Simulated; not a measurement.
# Carriers in ZrO2

How do electrons and holes move in ZrO2? Find the band edges, their curvature and the transport coefficients against doping.

Calculated with an electronic-structure code; DFT PBEsol, scalar-relativistic, plane waves, PAW; PAW set soft_1.

Most raw output is cut from this account.

**1. The structure**

The structure is tetragonal, space group I4_1/amd (No. 141). Conventional cell: a = 4.015 Å, b = 4.015 Å, c = 10.692 Å, α = 90.00°, β = 90.00°, γ = 90.00°. Nearest to Zr lie 6 O at 2.07 to 2.16 Å. Nearest to O lie 3 Zr at 2.07 to 2.16 Å. Farther neighbours and most contacts between anions are not listed.

**2. A first look on a coarse mesh**

A cheap first run: it tells metal from semiconductor and sets the mesh and the occupations of what follows.

The input, input.yaml:

```yaml
crystal:
  lattice:
    - [-2.0076021864, 2.0076021864, 5.3458867283]
    - [2.0076021864, -2.0076021864, 5.3458867283]
    - [2.0076021864, 2.0076021864, -5.3458867283]
  atoms:
    - { symbol: Zr, position: [0.0, 0.0, 0.0] }
    - { symbol: Zr, position: [0.75, 0.25, 0.5] }
    - { symbol: O, position: [0.79839247, 0.79839247, 0.0] }
    - { symbol: O, position: [0.20160753, 0.20160753, 0.0] }
    - { symbol: O, position: [0.95160753, 0.45160753, 0.5] }
    - { symbol: O, position: [0.54839247, 0.04839247, 0.5] }
kpoints:
  mp_grid: { grid: [6, 6, 6] }
hamiltonian:
  xc: pbesol
  pseudopotentials: { kind: paw, paw: { folder: soft_1 }, xc_functional: pbe }
scf:
  occupations: { method: gaussian, width: 0.1 }
output:
  forces: true
  stress: true
  eigenvalues: true
basis:
  ecutwfc: 600.0
```

Launch:

```console
$ dft run input.yaml --threads 4 --pin off --max-ram 16384MiB --backend cpu --events-out ev --progress --plain --runs-dir out
```

Elapsed: 7.8 s, on 4 threads of Intel Xeon Platinum 8259CL at 2.50GHz (Skylake/Cascade Lake), shared host; peak memory 0.54 GiB.

Numbers from this step:

```
free energy                         : -10511.3034 eV
pressure                            : -2.351 GPa
energy per atom                     : -1751.8839 eV
volume per atom                     : 14.36 Å³/atom
VBM k                               : -0.5, -0.5, -0.5
CBM k                               : 0, 0, 0
gap on the ground-state mesh        : 3.873 eV
direct gap on the ground-state mesh : 4.085 eV
```

Force by atom:

```csv
atom,x (eV/Å),y (eV/Å),z (eV/Å),size
Zr1,0.0000,0.0000,0.0000,0.0000
Zr2,0.0000,0.0000,0.0000,0.0000
O3,0.0000,0.0000,0.0787,0.0787
O4,0.0000,0.0000,-0.0787,0.0787
O5,0.0000,0.0000,-0.0787,0.0787
O6,0.0000,0.0000,0.0787,0.0787
```

The cell starts stretched (-2.4 GPa), and the mesh shows a gap of 3.87 eV.

**3. Relaxation**

Gaps and masses hang on the geometry, which is therefore relaxed at this level first.

Edit input.yaml of step 2 so:

```diff
@@ -13,3 +13,3 @@
 kpoints:
-  mp_grid: { grid: [6, 6, 6] }
+  mp_grid: { grid: [8, 8, 8] }
 hamiltonian:
@@ -18,3 +18,3 @@
 scf:
-  occupations: { method: gaussian, width: 0.1 }
+  occupations: { method: gaussian, width: 0.02 }
 output:
@@ -23,3 +23,12 @@
   eigenvalues: true
+  write_density: true
+  write_potential: true
+  elf: true
+  volumetric_format: npy
 basis:
   ecutwfc: 600.0
+relax:
+  adjacent_minimum: "off"
+  f_tol: 0.005
+  max_steps: 80
+  cell: { stress_tol: 0.05 }
```

The job ended after 23 s (4 threads; peak memory 0.7 GiB; 86 s of CPU time).

The steps of the relaxation:

```csv
step,energy less that of the first step (eV),largest force component (eV/Å),pressure (GPa),volume (Å³)
1,0.0000,0.0788,-2.35,86.19
2,-0.0080,0.0060,0.37,84.98
3,-0.0082,0.0006,-0.01,85.15
4*,-0.0081,0.0006,-0.01,85.15
```

Relaxation steps marked * repeat the geometry before them on a plane-wave basis chosen anew for their cell, so energy and pressure can jump there.

The run keeps the 16 symmetry operations that it works with, so distortions that break them were not tested.

```csv
"conventional cell, symmetrised",before,after,change
a (Å),4.015,3.999,-0.4 %
b (Å),4.015,3.999,-0.4 %
c (Å),10.692,10.651,-0.4 %
volume (Å³/atom),14.36,14.19,-1.2 %
```

Final coordinates:

```cif
data_structure
_symmetry_space_group_name_H-M 'P 1'
_symmetry_Int_Tables_number 1
_cell_length_a 6.0297
_cell_length_b 6.0297
_cell_length_c 6.0297
_cell_angle_alpha 141.271
_cell_angle_beta 141.271
_cell_angle_gamma 55.928
_cell_volume 85.15
loop_
_atom_site_label
_atom_site_type_symbol
_atom_site_fract_x
_atom_site_fract_y
_atom_site_fract_z
_atom_site_occupancy
Zr1 Zr 0.00000 0.00000 0.00000 1
Zr2 Zr 0.75000 0.25000 0.50000 1
O3 O 0.79864 0.79864 0.00000 1
O4 O 0.20136 0.20136 0.00000 1
O5 O 0.95136 0.45136 0.50000 1
O6 O 0.54864 0.04864 0.50000 1
```

Numbers from this step:

| Quantity | Value |
| --- | --- |
| free energy | -10511.3114 eV |
| pressure | -0.01075 GPa |
| energy per atom | -1751.8852 eV |
| volume per atom | 14.19 Å³/atom |
| gap on the ground-state mesh | 3.903 eV |
| direct gap on the ground-state mesh | 4.122 eV |

ELF in the ac plane of the conventional cell at fractional y = 0.000, with atoms of Zr and O within 0.2 Å of it. It is the smooth field of the valence electrons, not physical close to the nuclei.

Values, 24 rows by 14 columns, each cell a mean:
```
0.51 0.66 0.65 0.32 0.53 0.77 0.65 0.54 0.73 0.74 0.35 0.45 0.70 0.61
0.61 0.51 0.30 0.20 0.59 0.78 0.65 0.54 0.72 0.75 0.39 0.19 0.39 0.56
0.42 0.36 0.22 0.13 0.33 0.58 0.68 0.68 0.65 0.50 0.22 0.16 0.28 0.40
0.73 0.75 0.64 0.29 0.12 0.22 0.34 0.39 0.29 0.17 0.15 0.47 0.71 0.73
0.44 0.70 0.76 0.39 0.28 0.55 0.67 0.67 0.65 0.44 0.23 0.59 0.78 0.59
0.67 0.77 0.68 0.31 0.53 0.72 0.49 0.34 0.62 0.71 0.36 0.45 0.77 0.74
0.75 0.66 0.39 0.18 0.57 0.78 0.63 0.51 0.71 0.74 0.36 0.21 0.53 0.72
0.38 0.28 0.12 0.07 0.25 0.49 0.60 0.60 0.57 0.41 0.14 0.07 0.17 0.33
0.05 0.05 0.05 0.13 0.24 0.34 0.40 0.43 0.38 0.31 0.19 0.08 0.04 0.05
0.01 0.04 0.16 0.44 0.67 0.76 0.75 0.72 0.77 0.74 0.59 0.31 0.09 0.02
0.01 0.04 0.22 0.55 0.76 0.78 0.58 0.45 0.69 0.80 0.69 0.41 0.12 0.02
0.01 0.02 0.14 0.45 0.71 0.79 0.73 0.67 0.77 0.78 0.62 0.30 0.08 0.01
0.01 0.01 0.05 0.20 0.47 0.65 0.74 0.75 0.71 0.59 0.36 0.12 0.03 0.01
0.01 0.01 0.01 0.05 0.15 0.27 0.36 0.38 0.33 0.23 0.10 0.03 0.01 0.01
0.01 0.01 0.01 0.01 0.02 0.04 0.05 0.06 0.05 0.03 0.01 0.01 0.01 0.01
0.14 0.11 0.07 0.03 0.01 0.01 0.01 0.01 0.01 0.01 0.02 0.05 0.09 0.13
0.55 0.50 0.37 0.17 0.05 0.01 0.01 0.01 0.01 0.02 0.09 0.26 0.43 0.53
0.79 0.77 0.69 0.47 0.18 0.04 0.01 0.01 0.02 0.08 0.30 0.58 0.74 0.78
0.54 0.73 0.79 0.67 0.36 0.10 0.01 0.01 0.03 0.18 0.51 0.74 0.79 0.64
0.53 0.72 0.79 0.68 0.40 0.12 0.02 0.01 0.04 0.22 0.54 0.75 0.79 0.65
0.70 0.68 0.62 0.45 0.23 0.07 0.02 0.01 0.03 0.11 0.32 0.53 0.65 0.69
0.37 0.34 0.22 0.11 0.05 0.06 0.11 0.14 0.09 0.05 0.07 0.16 0.27 0.37
0.70 0.71 0.59 0.22 0.11 0.30 0.50 0.55 0.43 0.19 0.10 0.40 0.66 0.70
0.32 0.65 0.76 0.39 0.29 0.64 0.79 0.79 0.76 0.51 0.22 0.59 0.76 0.50
```
Columns run along a (4.0 Å), rows up along c (10.7 Å), edges of the conventional cell, whose origin can differ from the input's. Atoms in or near the plane, at fractional coordinates: Zr at (0.00, 0.00), Zr at (0.50, 0.75), O at (0.00, 0.80), O at (0.00, 0.20), O at (0.50, 0.95), O at (0.50, 0.55).

Electrostatic potential energy in the ac plane of the conventional cell at fractional y = 0.000, with atoms of Zr and O within 0.2 Å of it. With pseudopotentials it is smooth inside the atoms' cores, unlike the true potential.

Values in eV, 24 rows by 14 columns, each cell a mean:
```
-48 -46 -34 -10   0 -18 -31 -35 -27  -9   0 -20 -40 -48
-29 -23 -10   2   3 -16 -31 -35 -26  -7   5  -2 -16 -26
  1   3   6   8   9   4  -5  -8  -1   7   9   7   5   2
-21 -12   4   8   5   0  -5  -7  -3   2   7   8  -2 -17
-39 -29 -11   3  -9 -27 -38 -41 -35 -20  -2   1 -20 -34
-28 -20  -3  -1 -24 -44 -49 -49 -48 -38 -13   1 -10 -25
  6   8   8   0 -20 -40 -48 -48 -46 -34 -10   5   9   8
 13  12  10   6  -3 -16 -26 -29 -23 -10   2   8  11  13
 13  13  12  10   8   5   2   1   3   6   9  11  12  13
 14  14  13  13  10  -2 -17 -21 -11   5  12  13  13  14
 14  14  14  13   7 -18 -34 -39 -29  -8  12  14  14  14
 14  14  14  14  10  -7 -24 -28 -19   1  13  14  14  14
 14  14  14  14  13  12   8   6  10  13  13  14  14  14
 14  14  14  14  13  13  13  13  13  13  13  14  14  14
 13  13  13  13  13  13  13  13  13  13  13  13  13  13
 13  13  13  13  13  14  14  14  14  14  13  13  13  13
 12  13  13  14  14  14  14  14  14  14  14  13  13  13
 -6   1  11  13  14  14  14  14  14  14  14  13   8  -2
-35 -26  -5  12  14  14  14  14  14  14  13   8 -16 -31
-35 -25  -5  12  14  14  14  14  14  14  13   8 -15 -30
 -8  -1   8  11  13  13  13  13  13  13  12  10   5  -5
 -7  -3   2   7  10  12  13  13  13  11   9   5   0  -5
-41 -35 -20  -2   7  10  12  12  12   9   4 -10 -27 -38
-49 -48 -38 -13   3   4  -3  -6   0   6  -1 -24 -44 -49
```
Columns run along a (4.0 Å; values clipped at the 3rd and 97th percentile), rows up along c (10.7 Å), edges of the conventional cell, whose origin can differ from the input's. Atoms in or near the plane, at fractional coordinates: Zr at (0.00, 0.00), Zr at (0.50, 0.75), O at (0.00, 0.80), O at (0.00, 0.20), O at (0.50, 0.95), O at (0.50, 0.55).

Valence density in the ac plane of the conventional cell at fractional y = 0.000, with atoms of Zr and O within 0.2 Å of it. It is the smooth field of the valence electrons, not physical close to the nuclei.

Ten even steps from '_' (0.0 e/Å³) to '@' (7.6 e/Å³), each cell a mean:
```
++==::....--##%%++::__..--++
::..____..--**%%++::____..::
__________....::..__________
==::..________..________..--
@@**::____::------..__..--%%
**--..__..==++++++--....::++
________..--++++==::________
__________..::::..__________
____________________________
__________..--==::..________
__________--%%@@**::________
__________::==**--..________
____________________________
____________________________
____________________________
____________________________
____________________________
::..______________________..
%%++..__________________--##
%%++..__________________::**
::..______________________..
..__________________________
----..__________________::--
++++--..__....::..____..==++
```
Columns run along a (4.0 Å), rows up along c (10.7 Å), edges of the conventional cell, whose origin can differ from the input's. Atoms in or near the plane, at fractional coordinates: Zr at (0.00, 0.00), Zr at (0.50, 0.75), O at (0.00, 0.80), O at (0.00, 0.20), O at (0.50, 0.95), O at (0.50, 0.55).

**4. Tighter thresholds**

The runs that follow take small differences, which need a base closer to rest than an ordinary relaxation gives.

The input, input.yaml:

```yaml
crystal:
  lattice:
    - [-1.9993002352, 1.9993002352, 5.3257349486]
    - [1.9993002352, -1.9993002352, 5.3257349486]
    - [1.9993002352, 1.9993002352, -5.3257349486]
  atoms:
    - { symbol: Zr, position: [0.0, 0.0, 0.0] }
    - { symbol: Zr, position: [0.75, 0.25, 0.5] }
    - { symbol: O, position: [0.798637419, 0.798637419, 0.0] }
    - { symbol: O, position: [0.201362581, 0.201362581, 0.0] }
    - { symbol: O, position: [0.951362581, 0.451362581, 0.5] }
    - { symbol: O, position: [0.548637419, 0.048637419, 0.5] }
kpoints:
  mp_grid: { grid: [8, 8, 8] }
hamiltonian:
  xc: pbesol
  pseudopotentials: { kind: paw, paw: { folder: soft_1 }, xc_functional: pbe }
scf:
  occupations: { method: fixed }
output:
  forces: true
  stress: true
  eigenvalues: true
basis:
  ecutwfc: 600.0
relax:
  adjacent_minimum: "off"
  f_tol: 0.001
  max_steps: 60
  cell: { stress_tol: 0.01 }
```

Elapsed: 21 s, on 4 threads; peak memory 0.63 GiB; 78 s of CPU time.

Little changed from the start: no atom moved by 0.005 Å and no cell edge by 0.1 %.

Numbers from this step:

```
pressure                            : -0.004101 GPa
gap on the ground-state mesh        : 3.905 eV
direct gap on the ground-state mesh : 4.123 eV
```

**5. Bands over the whole zone**

Transport needs the bands over the whole zone. They are solved at fixed density on 12×12×12 points, with empty bands.

The input, input.yaml:

```yaml
crystal:
  lattice:
    - [-1.9990836612, 1.9990836612, 5.3268049303]
    - [1.9990836612, -1.9990836612, 5.3268049303]
    - [1.9990836612, 1.9990836612, -5.3268049303]
  atoms:
    - { symbol: Zr, position: [0.0, 0.0, 0.0] }
    - { symbol: Zr, position: [0.75, 0.25, 0.5] }
    - { symbol: O, position: [0.7986569672, 0.7986569672, 0.0] }
    - { symbol: O, position: [0.2013430328, 0.2013430328, 0.0] }
    - { symbol: O, position: [0.9513430328, 0.4513430328, 0.5] }
    - { symbol: O, position: [0.5486569672, 0.0486569672, 0.5] }
kpoints:
  mp_grid: { grid: [8, 8, 8] }
  band_path:
    path:
      - [[0.0, 0.0, 0.0], [0.0, 0.0, 0.5], [0.25, 0.25, 0.25], [0.0, 0.5, 0.0], [0.0, 0.0, 0.0], [0.5, 0.5, -0.5], [0.28521019, 0.71478981, -0.28521019]]
      - [[-0.28521019, 0.28521019, 0.28521019], [0.0, 0.0, 0.0]]
      - [[0.0, 0.0, 0.5], [-0.07042038, 0.07042038, 0.5]]
      - [[0.5, 0.5, -0.07042038], [0.5, 0.5, -0.5]]
    npoints: 8
hamiltonian:
  xc: pbesol
  pseudopotentials: { kind: paw, paw: { folder: soft_1 }, xc_functional: pbe }
scf:
  occupations: { method: gaussian, width: 0.01 }
  n_extra_bands: 12
output:
  eigenvalues: true
  boltztrap: { nscf_kmesh: [12, 12, 12] }
basis:
  ecutwfc: 600.0
checkpoint:
  read: start.run
  write: ck
  compress: false
  write_wavefunctions: false
  write_every: 100000
```

Wall time 14 s (4 threads); peak memory 0.68 GiB.

The electronic bands at the labelled points (eV, zero at the Fermi level of the run; v1 is the highest filled band, c1 the lowest empty one):

```csv
point,v4,v3,v2,v1,c1,c2,c3,c4
Γ,-2.26,-2.26,-2.23,-2.23,1.95,3.06,3.65,4.48
halfway,-3.05,-2.73,-2.26,-2.04,3.08,3.37,3.68,3.81
X,-3.31,-3.31,-2.03,-2.03,3.38,3.38,3.61,3.61
halfway,-3.15,-3.15,-2.10,-2.10,3.40,3.40,3.58,3.58
P,-2.99,-2.99,-2.20,-2.20,3.43,3.43,3.54,3.54
halfway,-3.09,-2.66,-2.30,-2.18,3.18,3.38,3.59,3.89
N,-3.31,-2.60,-2.49,-2.21,3.40,3.44,3.94,4.04
halfway,-2.88,-2.54,-2.27,-2.21,2.90,3.40,3.60,3.84
Γ,-2.26,-2.26,-2.23,-2.23,1.95,3.06,3.65,4.48
halfway,-2.45,-2.45,-2.04,-2.04,2.09,2.88,4.31,4.46
M,-2.57,-2.57,-1.95,-1.95,2.46,2.46,4.45,4.45
halfway,-2.88,-2.44,-2.33,-2.11,2.76,3.25,3.50,4.11
S,-2.85,-2.63,-2.54,-2.19,3.34,3.43,3.92,4.09
jump to S0,-2.85,-2.63,-2.54,-2.19,3.34,3.43,3.92,4.09
halfway,-3.00,-2.60,-2.28,-2.22,3.10,3.46,3.66,3.68
Γ,-2.26,-2.26,-2.23,-2.23,1.95,3.06,3.65,4.48
jump to X,-3.31,-3.31,-2.03,-2.03,3.38,3.38,3.61,3.61
halfway,-3.27,-3.27,-2.03,-2.03,3.37,3.37,3.61,3.61
R,-3.18,-3.18,-2.05,-2.05,3.35,3.35,3.62,3.62
jump to G,-3.18,-3.18,-2.05,-2.05,3.35,3.35,3.62,3.62
halfway,-2.51,-2.51,-2.34,-2.34,3.11,3.11,3.96,3.96
M,-2.57,-2.57,-1.95,-1.95,2.46,2.46,4.45,4.45
```

The path shows an indirect gap of 3.90 eV (valence top at M, conduction bottom at Γ). The least direct gap is 4.12 eV.

**6. Search between mesh points**

An extremum need not lie on a mesh point. Small steps around each candidate give slope and curvature, and a Newton step moves towards the true extremum.

input.yaml, the sections that differ from step 5:

```yaml
kpoints:
  mp_grid: { grid: [8, 8, 8] }
output:
  eigenvalues: true
  eigenstates:
    kpoints:
      - [0.0, 0.0, 0.416666667]
      - [-0.022252114, 0.022252114, 0.438918781]
      - [0.022252114, -0.022252114, 0.438918781]
      - [0.059293502, 0.059293502, 0.357373165]
      - [0.0, 0.0, 0.448135908]
      - [-0.031469241, 0.031469241, 0.416666667]
      - [0.026192217, 0.057661458, 0.39047445]
      - [-0.057661458, -0.026192217, 0.474328125]
      - [0.057661458, 0.026192217, 0.39047445]
      - [-0.026192217, -0.057661458, 0.474328125]
      - [0.022252114, -0.022252114, 0.394414553]
      - [-0.022252114, 0.022252114, 0.394414553]
      - [-0.059293502, -0.059293502, 0.475960169]
      - [0.0, 0.0, 0.385197425]
      - [0.031469241, -0.031469241, 0.416666667]
      - [-0.026192217, -0.057661458, 0.442858883]
      - [0.057661458, 0.026192217, 0.359005209]
      - [-0.057661458, -0.026192217, 0.442858883]
      - [0.026192217, 0.057661458, 0.359005209]
# crystal, hamiltonian, scf, basis, checkpoint: as in step 5
```

Run time: 4.3 s. Hardware: 4 threads; peak memory 0.6 GiB; 15 s of CPU time.

**7. Curvature at the band edges**

The curvature is taken from levels at small steps around each extremum, in 13 directions and at two step lengths.

input.yaml, the sections that differ from step 6:

```yaml
output:
  eigenvalues: true
  eigenstates:
    kpoints:
      - [0.0, 0.0, 0.0]
      - [-0.002545312, 0.002545312, 0.002545312]
      - [0.002545312, -0.002545312, 0.002545312]
      - [0.006782299, 0.006782299, -0.006782299]
      - [0.0, 0.0, 0.003599615]
      - [-0.003599615, 0.003599615, 0.0]
      - [0.002996002, 0.006595617, -0.002996002]
      - [-0.006595617, -0.002996002, 0.006595617]
      [... 151 more points cut here ...]
# crystal, kpoints, hamiltonian, scf, basis, checkpoint: as in step 6
```

The job ended after 13 s (4 threads; peak memory 0.69 GiB).

This step gave:

```
gap                             : 3.905 eV
least direct gap at the extrema : 4.178 eV
```

Principal masses from central differences at 0.008 and 0.03 1/Å; none where several bands meet, where no mass tensor could be fitted or where the gap at the point is too small for a parabola. Band extrema:

```csv
band,point,k1,k2,k3,valleys in the zone,degeneracy,E - E_VBM (eV),direct gap there (eV),m1 (m_e),m2 (m_e),m3 (m_e),DOS mass of one valley (m_e),conductivity mass (m_e),non-parabolicity (1/eV)
conduction,Γ,0,0,0,1,1,3.905,4.178,0.443,0.443,2.27,0.764,0.605,-
valence,M,-0.5,-0.5,-0.5,1,2,0,4.414,-,-,-,-,-,-
valence,Γ-X 0.83,0,0,0.4142,4,1,-0.0209,5.142,1.04,2.64,2.76,1.96,1.76,-
```

Cartesian directions of the cell. Directional masses, by row:

```csv
band,point,branch from the edge,offset from the edge (eV),m along 100 (m_e),m along 010 (m_e),m along 001 (m_e),m along 110 (m_e),m along 101 (m_e),m along 011 (m_e),m along 111 (m_e)
conduction,Γ,1,0,0.443,0.443,2.27,0.443,0.742,0.742,0.605
valence,M,1,0,1.37,1.37,3.47,0.885,1.96,1.96,1.21
valence,M,2,0,0.655,0.655,3.47,0.885,1.1,1.1,1.15
valence,Γ-X 0.83,1,0,2.7,2.7,1.04,2.64,1.5,1.5,1.74
```

The band alignment (eV, zero at the valence-band maximum):

```csv
,energy (eV)
conduction Γ,3.90
valence M,0.00
valence M,0.00
valence Γ-X 0.83,-0.02
```

The refined gap is 3.905 eV, within a few meV of the value on the ground-state mesh.

(Part 1 of 2 ends here.)

[Launcher and loader lines and one remark on files are left out of these logs.]

[Logs are printed without paths, hosts, clocks, repeated set-up lines and the standing remarks that a program may print on its own settings, such as how far it seeks lower states.]

[Hosts, paths, dates, database ids (printed as entryN), source tags and the programs' standing remarks are cut or masked in the printed files.]
